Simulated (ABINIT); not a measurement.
# Converging GW for GaS (P6_3/mmc) in ABINIT, part 2 of 2

What does each rung of G0W0 on GaS (P6_3/mmc) cost, and what does it buy?

ABINIT 10.8.3; PBE and many-body steps on it, plane waves. Known limits of the many-body steps: not at the basis limit; no spin-orbit coupling; coarse k mesh.

So far. Step 3 (Screening, 3×3×1 mesh, 133 bands, screening to 50.9 eV): Local fields lower ε∞ by 10 %. On a Γ-centred mesh this coarse the value itself is usually too large, while a short band sum pulls it down. Step 4 (133 bands, 50.9 eV): The gap on the mesh goes from 1.64 eV to 2.71 eV, a correction of +1.07 eV.

### 6. 175 bands, 67.5 eV

This step: G0W0 on PBE, plane waves, norm-conserving pseudopotentials.

run.abi reads:

```
acell 3*1.0 Angstrom
rprim 
  3.585000000019 -0.000000000004 0.000000000000
  -1.792500000006 3.104701072586 0.000000000000
  0.000000000000 0.000000000000 15.500000000000
ntypat 2
znucl 31 16
natom 8
typat 1 1 1 1 2 2 2 2
xred 
  0.333333333333 0.666666666667 0.170000000000
  0.666666666667 0.333333333333 0.670000000000
  0.333333333333 0.666666666667 0.330000000000
  0.666666666667 0.333333333333 0.830000000000
  0.333333333333 0.666666666667 0.600000000000
  0.666666666667 0.333333333333 0.100000000000
  0.333333333333 0.666666666667 0.900000000000
  0.666666666667 0.333333333333 0.400000000000
pp_dirpath "pseudos"
pseudos "Ga.upf, S.upf"
ecut 45
ngkpt 3 3 1
nshiftk 1
shiftk 0 0 0
kptopt 1
chksymbreak 0
istwfk *1
occopt 1
irdwfk 1
optdriver 4
nband 175
gwcalctyp 0
ecutsigx 45
symsigma 1
nkptgw 1
kptgw 
  0.0000000000 0.0000000000 0.0000000000
bdgw 
  52 56
ecuteps 2.48
irdscr 1
ppmodel 1
indata_prefix "in"
outdata_prefix "out"
tmpdata_prefix "tmp"
```

On the command line:

```
$ OMP_NUM_THREADS=1 mpirun -n 8 abinit run.abi > log
```

Numbers of over 12 decimals in the logs are rounded to 6 here.

Log:

```text
.Version 10.8.3 of ABINIT. v10.8.2 released Aug 2026.

 Symmetries : space group P6_3/m m c (#194); Bravais hP (primitive hexag.)
[... echo of the input left out ...]
== DATASET  1 ==================================================================
-   mpi_nproc: 8, omp_nthreads: 1 (-1 if OMP is not activated)

--- !DatasetInfo
iteration_state: {dtset: 1, }
dimensions: {natom: 8, nkpt: 3, mband: 175, nsppol: 1, nspinor: 1, nspden: 1, mpw: 16842, }
cutoff_energies: {ecut:  45.0, pawecutdg:  -1.0, }
electrons: {nelect:   1.08000000E+02, charge:   0.00000000E+00, occopt:   1.00000000E+00, tsmear:   1.00000000E-02, }

 SIGMA: Calculation of the GW corrections

 Based on a program developped by R.W. Godby, V. Olevano, G. Onida, and L. Reining.
 Incorporated in ABINIT by V. Olevano, G.-M. Rignanese, and M. Torrent.
.Using double precision arithmetic ; gwpc =  8

[... cell and pseudopotentials left out ...]
--------------------------------------------------------------------------------

 ==== K-mesh for the wavefunctions ====
 Number of points in the irreducible wedge :     3
[... list of points left out ...]
 Together with 24 symmetry operations and time-reversal symmetry
 yields     9 points in the full Brillouin Zone.

 ==== Q-mesh for screening function ====
 Number of points in the irreducible wedge :     3
[... list of points left out ...]
 Together with 24 symmetry operations and time-reversal symmetry
 yields     9 points in the full Brillouin Zone.

 vcoul_init : cutoff-mode = AUXILIARY_FUNCTION
 q-points for optical limit:   1
     1)      0.000010    0.000020    0.000030
 setmesh: FFT mesh size selected  =    36x   36x  180
          total number of points  =       233280

 Number of electrons calculated from density =  108.0000; Expected =  108.0000
[...]
number of q-points in IBZ                           3
 number of symmetry operations                      24
 number of k-points in BZ                            9
 number of q-points in BZ                            9
 number of frequencies for dSigma/dE                 9
 frequency step for dSigma/dE [eV]                0.25
 number of omega for Sigma on real axis              0
 max omega for Sigma on real axis  [eV]           0.00
 zcut for avoiding poles [eV]                     0.10

 EPSILON^-1 parameters (SCR file):
 dimension of the eps^-1 matrix on file            231
 dimension of the eps^-1 matrix used               231
 number of plane-waves for wavefunctions         16751
 number of bands                                   175
 number of q-points in IBZ                           3
 number of frequencies                               2
 number of real frequencies                          1
 number of imag frequencies                          1

 matrix elements of self-energy operator (all in [eV])

 Perturbative Calculation

--- !SelfEnergy_ee
iteration_state: {dtset: 1, }
kpoint     : [   0.000,    0.000,    0.000, ]
spin       : 1
KS_gap     :    1.643
QP_gap     :    2.736
Delta_QP_KS:    1.093
data: !SigmaeeData |
     Band     E0 <VxcDFT>   SigX SigC(E0)      Z dSigC/dE  Sig(E)    E-E0       E
       52   3.104 -14.314 -17.624   2.769   0.779  -0.283 -14.736  -0.422   2.682
       53   3.104 -14.314 -17.624   2.769   0.779  -0.283 -14.736  -0.422   2.682
       54   4.529 -13.445 -15.735   1.855   0.787  -0.270 -13.787  -0.342   4.187
       55   6.172 -12.608  -8.033  -3.636   0.800  -0.250 -11.857   0.751   6.923
       56   6.873 -12.992  -8.246  -3.716   0.795  -0.258 -12.173   0.819   7.692

== END DATASET(S) ==============================================================
================================================================================

 -outvars: echo values of variables after computation  --------
           etotal      0.0000000000E+00
            nband         175
             nkpt           3
          spgroup         194
 [... the other variables as echoed above ...]

 Calculation completed.
```

It took 7 s on 8 MPI ranks of Arm Neoverse V2, shared host; peak memory 2.2 GiB.

Numbers from this step:

```
G0W0 gap on the points computed              : 2.736 eV
starting gap on the mesh                     : 1.643 eV
k of the valence top                         : 0, 0, 0
k of the conduction bottom                   : 0, 0, 0
Z at the valence top                         : 0.787
Z at the conduction bottom                   : 0.8
least direct G0W0 gap on the computed points : 2.736 eV
```

Against G0W0 in ABINIT (3×3×1 mesh, 133 bands, screening to 50.9 eV, Godby-Needs plasmon pole), the gap moves by +0.027 eV.

### 7. Screening, 3×3×1 mesh, 240 bands, screening to 89.8 eV

This step: RPA screening on PBE, plane waves, norm-conserving pseudopotentials.

Changes to run.abi since step 6:

```diff
@@ -29,15 +29,8 @@
 irdwfk 1
-optdriver 4
-nband 175
-gwcalctyp 0
-ecutsigx 45
-symsigma 1
-nkptgw 1
-kptgw 
-  0.0000000000 0.0000000000 0.0000000000
-bdgw 
-  52 56
-ecuteps 2.48
-irdscr 1
-ppmodel 1
+optdriver 3
+nband 240
+ecuteps 3.3
+inclvkb 2
+awtr 1
+symchi 1
 indata_prefix "in"
```

Log:

```text
.Version 10.8.3 of ABINIT. v10.8.2 released Aug 2026.

 Symmetries : space group P6_3/m m c (#194); Bravais hP (primitive hexag.)
[... echo of the input left out ...]
== DATASET  1 ==================================================================
-   mpi_nproc: 8, omp_nthreads: 1 (-1 if OMP is not activated)

--- !DatasetInfo
iteration_state: {dtset: 1, }
dimensions: {natom: 8, nkpt: 3, mband: 240, nsppol: 1, nspinor: 1, nspden: 1, mpw: 16842, }
cutoff_energies: {ecut:  45.0, pawecutdg:  -1.0, }
[...]
--------------------------------------------------------------------------------
[... chi0 elements left out ...]
 For q-point:  0.000010 0.000020 0.000030
  dielectric constant =   9.6669
  dielectric constant without local fields =  11.0505

  Average fulfillment of the sum rule on Im[epsilon] for q-point    1 :     39.68  [%]
[... wings left out ...]
  q-point number  2        q = ( 0.333333, 0.000000, 0.000000) [r.l.u.]
--------------------------------------------------------------------------------
[... chi0 elements left out ...]
  Average fulfillment of the sum rule on Im[epsilon] for q-point    2 :     37.80  [%]

 [... 1 further q-points ...]
```

It took 93 s on 8 MPI ranks; peak memory 4.4 GiB.

Numbers from this step:

```
ε∞ with local fields, on this mesh, along the program's q direction : 9.667
the same without local fields                                       : 11.05
plasma frequency                                                    : 29.38 eV
plane waves in the screening matrix                                 : 329
```

### 8. 240 bands, 89.8 eV

This step: G0W0 on PBE, plane waves, norm-conserving pseudopotentials.

Changes to run.abi since step 7:

```diff
@@ -29,8 +29,15 @@
 irdwfk 1
-optdriver 3
+optdriver 4
 nband 240
+gwcalctyp 0
+ecutsigx 45
+symsigma 1
+nkptgw 1
+kptgw 
+  0.0000000000 0.0000000000 0.0000000000
+bdgw 
+  52 56
 ecuteps 3.3
-inclvkb 2
-awtr 1
-symchi 1
+irdscr 1
+ppmodel 1
 indata_prefix "in"
```

Log:

```text
.Version 10.8.3 of ABINIT. v10.8.2 released Aug 2026.

 Symmetries : space group P6_3/m m c (#194); Bravais hP (primitive hexag.)
[... echo of the input left out ...]
== DATASET  1 ==================================================================
-   mpi_nproc: 8, omp_nthreads: 1 (-1 if OMP is not activated)

--- !DatasetInfo
iteration_state: {dtset: 1, }
dimensions: {natom: 8, nkpt: 3, mband: 240, nsppol: 1, nspinor: 1, nspden: 1, mpw: 16842, }
cutoff_energies: {ecut:  45.0, pawecutdg:  -1.0, }
[...]
54   4.529 -13.445 -15.735   1.631   0.785  -0.274 -13.963  -0.517   4.011
       55   6.172 -12.608  -8.033  -3.845   0.798  -0.253 -12.026   0.582   6.754
       56   6.873 -12.992  -8.246  -3.940   0.793  -0.261 -12.353   0.639   7.512

== END DATASET(S) ==============================================================
================================================================================

 -outvars: echo values of variables after computation  --------
           etotal      0.0000000000E+00
            nband         240
             nkpt           3
          spgroup         194
 [... the other variables as echoed above ...]

 Calculation completed.
```

Wall time 8.3 s (8 MPI ranks); peak memory 2.4 GiB.

Numbers from this step:

```
G0W0 gap on the points computed              : 2.743 eV
starting gap on the mesh                     : 1.643 eV
k of the valence top                         : 0, 0, 0
k of the conduction bottom                   : 0, 0, 0
least direct G0W0 gap on the computed points : 2.743 eV
```

Against G0W0 in ABINIT (3×3×1 mesh, 175 bands, screening to 67.5 eV, Godby-Needs plasmon pole), the gap moves by +0.007 eV.

### 9. Screening, 3×3×1 mesh, 330 bands, screening to 116.7 eV

This step: RPA screening on PBE, plane waves, norm-conserving pseudopotentials.

Changes to run.abi since step 8:

```diff
@@ -29,15 +29,8 @@
 irdwfk 1
-optdriver 4
-nband 240
-gwcalctyp 0
-ecutsigx 45
-symsigma 1
-nkptgw 1
-kptgw 
-  0.0000000000 0.0000000000 0.0000000000
-bdgw 
-  52 56
-ecuteps 3.3
-irdscr 1
-ppmodel 1
+optdriver 3
+nband 330
+ecuteps 4.29
+inclvkb 2
+awtr 1
+symchi 1
 indata_prefix "in"
```

Log:

```text
.Version 10.8.3 of ABINIT. v10.8.2 released Aug 2026.

 Symmetries : space group P6_3/m m c (#194); Bravais hP (primitive hexag.)
[... echo of the input left out ...]
== DATASET  1 ==================================================================
-   mpi_nproc: 8, omp_nthreads: 1 (-1 if OMP is not activated)

--- !DatasetInfo
iteration_state: {dtset: 1, }
dimensions: {natom: 8, nkpt: 3, mband: 330, nsppol: 1, nspinor: 1, nspden: 1, mpw: 16842, }
cutoff_energies: {ecut:  45.0, pawecutdg:  -1.0, }
[...]
--------------------------------------------------------------------------------
[... chi0 elements left out ...]
 For q-point:  0.000010 0.000020 0.000030
  dielectric constant =   9.6560
  dielectric constant without local fields =  11.0587

  Average fulfillment of the sum rule on Im[epsilon] for q-point    1 :     45.38  [%]
[... wings left out ...]
  q-point number  2        q = ( 0.333333, 0.000000, 0.000000) [r.l.u.]
--------------------------------------------------------------------------------
[... chi0 elements left out ...]
  Average fulfillment of the sum rule on Im[epsilon] for q-point    2 :     43.55  [%]

 [... 1 further q-points ...]
```

The job ended after 2.3 min (8 MPI ranks; peak memory 4.8 GiB).

This step gave:

* ε∞ with local fields, on this mesh, along the program's q direction: 9.656
* the same without local fields: 11.06
* plasma frequency: 29.38 eV
* plane waves in the screening matrix: 501

### 10. 330 bands, 116.7 eV

This step: G0W0 on PBE, plane waves, norm-conserving pseudopotentials.

Changes to run.abi since step 9:

```diff
@@ -29,8 +29,15 @@
 irdwfk 1
-optdriver 3
+optdriver 4
 nband 330
+gwcalctyp 0
+ecutsigx 45
+symsigma 1
+nkptgw 1
+kptgw 
+  0.0000000000 0.0000000000 0.0000000000
+bdgw 
+  52 56
 ecuteps 4.29
-inclvkb 2
-awtr 1
-symchi 1
+irdscr 1
+ppmodel 1
 indata_prefix "in"
```

Log:

```text
.Version 10.8.3 of ABINIT. v10.8.2 released Aug 2026.

 Symmetries : space group P6_3/m m c (#194); Bravais hP (primitive hexag.)
[... echo of the input left out ...]
== DATASET  1 ==================================================================
-   mpi_nproc: 8, omp_nthreads: 1 (-1 if OMP is not activated)

--- !DatasetInfo
iteration_state: {dtset: 1, }
dimensions: {natom: 8, nkpt: 3, mband: 330, nsppol: 1, nspinor: 1, nspden: 1, mpw: 16842, }
cutoff_energies: {ecut:  45.0, pawecutdg:  -1.0, }
[...]
54   4.529 -13.445 -15.735   1.442   0.784  -0.276 -14.109  -0.664   3.865
       55   6.172 -12.608  -8.033  -4.035   0.797  -0.255 -12.178   0.430   6.602
       56   6.873 -12.992  -8.246  -4.135   0.792  -0.263 -12.508   0.484   7.357

== END DATASET(S) ==============================================================
================================================================================

 -outvars: echo values of variables after computation  --------
           etotal      0.0000000000E+00
            nband         330
             nkpt           3
          spgroup         194
 [... the other variables as echoed above ...]

 Calculation completed.
```

Elapsed: 13 s, on 8 MPI ranks; peak memory 2.9 GiB.

This step gave:

```
G0W0 gap on the points computed              : 2.737 eV
starting gap on the mesh                     : 1.643 eV
k of the valence top                         : 0, 0, 0
k of the conduction bottom                   : 0, 0, 0
least direct G0W0 gap on the computed points : 2.737 eV
```

Against G0W0 in ABINIT (3×3×1 mesh, 240 bands, screening to 89.8 eV, Godby-Needs plasmon pole), the gap moves by −0.006 eV.

### 11. Screening, 3×3×1 mesh, 454 bands, screening to 149.7 eV

This step: RPA screening on PBE, plane waves, norm-conserving pseudopotentials.

Changes to run.abi since step 10:

```diff
@@ -29,15 +29,8 @@
 irdwfk 1
-optdriver 4
-nband 330
-gwcalctyp 0
-ecutsigx 45
-symsigma 1
-nkptgw 1
-kptgw 
-  0.0000000000 0.0000000000 0.0000000000
-bdgw 
-  52 56
-ecuteps 4.29
-irdscr 1
-ppmodel 1
+optdriver 3
+nband 454
+ecuteps 5.5
+inclvkb 2
+awtr 1
+symchi 1
 indata_prefix "in"
```

Log:

```text
.Version 10.8.3 of ABINIT. v10.8.2 released Aug 2026.

 Symmetries : space group P6_3/m m c (#194); Bravais hP (primitive hexag.)
[... echo of the input left out ...]
== DATASET  1 ==================================================================
-   mpi_nproc: 8, omp_nthreads: 1 (-1 if OMP is not activated)

--- !DatasetInfo
iteration_state: {dtset: 1, }
dimensions: {natom: 8, nkpt: 3, mband: 454, nsppol: 1, nspinor: 1, nspden: 1, mpw: 16842, }
cutoff_energies: {ecut:  45.0, pawecutdg:  -1.0, }
[...]
--------------------------------------------------------------------------------
[... chi0 elements left out ...]
 For q-point:  0.000010 0.000020 0.000030
  dielectric constant =   9.6552
  dielectric constant without local fields =  11.0650

  Average fulfillment of the sum rule on Im[epsilon] for q-point    1 :     52.10  [%]
[... wings left out ...]
  q-point number  2        q = ( 0.333333, 0.000000, 0.000000) [r.l.u.]
--------------------------------------------------------------------------------
[... chi0 elements left out ...]
  Average fulfillment of the sum rule on Im[epsilon] for q-point    2 :     50.29  [%]

 [... 1 further q-points ...]
```

It took 3.7 min on 8 MPI ranks; peak memory 5.4 GiB.

Numbers from this step:

```yaml
eps_infinity_with_local_fields_on_this_mesh_along_the_program_s_q_direction: 9.655
the_same_without_local_fields: 11.06
plasma_frequency: 29.38 eV
plane_waves_in_the_screening_matrix: 739
```

### 12. 454 bands, 149.7 eV

This step: G0W0 on PBE, plane waves, norm-conserving pseudopotentials.

Changes to run.abi since step 11:

```diff
@@ -29,8 +29,15 @@
 irdwfk 1
-optdriver 3
+optdriver 4
 nband 454
+gwcalctyp 0
+ecutsigx 45
+symsigma 1
+nkptgw 1
+kptgw 
+  0.0000000000 0.0000000000 0.0000000000
+bdgw 
+  52 56
 ecuteps 5.5
-inclvkb 2
-awtr 1
-symchi 1
+irdscr 1
+ppmodel 1
 indata_prefix "in"
```

Log:

```text
.Version 10.8.3 of ABINIT. v10.8.2 released Aug 2026.

 Symmetries : space group P6_3/m m c (#194); Bravais hP (primitive hexag.)
[... echo of the input left out ...]
== DATASET  1 ==================================================================
-   mpi_nproc: 8, omp_nthreads: 1 (-1 if OMP is not activated)

--- !DatasetInfo
iteration_state: {dtset: 1, }
dimensions: {natom: 8, nkpt: 3, mband: 454, nsppol: 1, nspinor: 1, nspden: 1, mpw: 16842, }
cutoff_energies: {ecut:  45.0, pawecutdg:  -1.0, }
[...]
54   4.529 -13.445 -15.735   1.274   0.783  -0.277 -14.240  -0.795   3.734
       55   6.172 -12.608  -8.033  -4.193   0.796  -0.256 -12.304   0.304   6.476
       56   6.873 -12.992  -8.246  -4.300   0.791  -0.264 -12.639   0.352   7.225

== END DATASET(S) ==============================================================
================================================================================

 -outvars: echo values of variables after computation  --------
           etotal      0.0000000000E+00
            nband         454
             nkpt           3
          spgroup         194
 [... the other variables as echoed above ...]

 Calculation completed.
```

Wall time 24 s (8 MPI ranks); peak memory 3.8 GiB; 3.2 min of CPU time.

Numbers from this step:

```yaml
g0w0_gap_on_the_points_computed: 2.742 eV
starting_gap_on_the_mesh: 1.643 eV
k_of_the_valence_top: 0, 0, 0
k_of_the_conduction_bottom: 0, 0, 0
least_direct_g0w0_gap_on_the_computed_points: 2.742 eV
```

Against G0W0 in ABINIT (3×3×1 mesh, 330 bands, screening to 116.7 eV, Godby-Needs plasmon pole), the gap moves by +0.005 eV.

### 13. The runs together

Times are wall times on 8 MPI ranks of Arm Neoverse V2, shared host, good to a factor of about two. A run's time includes the screening step that it read.

```
                run   mesh  bands  screening cutoff (eV)  DFT gap (eV)  gap on the mesh (eV)  direct (eV)  ε∞ used     time
 133 bands, 50.9 eV  3×3×1    133                   50.9         1.643                 2.709        2.709     9.87     47 s
 175 bands, 67.5 eV  3×3×1    175                   67.5         1.643                 2.736        2.736     9.72     69 s
 240 bands, 89.8 eV  3×3×1    240                   89.8         1.643                 2.743        2.743     9.67  1.7 min
330 bands, 116.7 eV  3×3×1    330                  116.7         1.643                 2.737        2.737     9.66  2.5 min
454 bands, 149.7 eV  3×3×1    454                  149.7         1.643                 2.742        2.742     9.66  4.1 min
```

### 14. Outcome

| Property | Result |
| --- | --- |
| 133 bands, 50.9 eV | 2.709 eV |
| 175 bands, 67.5 eV | 2.736 eV |
| 240 bands, 89.8 eV | 2.743 eV |
| 330 bands, 116.7 eV | 2.737 eV |
| 454 bands, 149.7 eV | 2.742 eV |
| known limits | not at the basis limit; no spin-orbit coupling; coarse k mesh |

**Reading.** From the first rung to the last the gap moves by +0.03 eV for 5.2 times the time. The gap turns back along the series, so no limit is drawn from it. In the G0W0 runs levels were corrected at 1 k point alone, so a gap called «on the mesh» is the least over those, and an edge elsewhere would be missed. A denser mesh or path gives a starting gap of 1.58 eV: the GW mesh misses a band edge, so its gaps are not the fundamental one. The 3×3×1 mesh is coarse for this cell, which bears on the long-range parts of exchange and screening. The many-body steps are scalar-relativistic: spin-orbit coupling is not in them.

[Paths, hosts, dates, memory and timing lines, banners, echoed tables and standing remarks are left out of the program output.]

[Logs are printed without paths, hosts, clocks, repeated set-up lines and the standing remarks that a program may print on its own settings, such as how far it seeks lower states.]

[Runs of the session that timed out or met a known fault of the program may be left out.]

[Hosts, paths, dates, database ids (printed as entryN), source tags and the programs' standing remarks are cut or masked in the printed files.]

[G0W0 gaps are taken among the corrected bands and points alone; a level outside them can change the order at an edge.]

[Where the unnamed code stands beside ABINIT at settings called matched, ABINIT's density can come from a denser mesh and the files from another edition; pairs whose starting gaps differed by over 0.03 eV were left out, so agreement reads better than it is.]
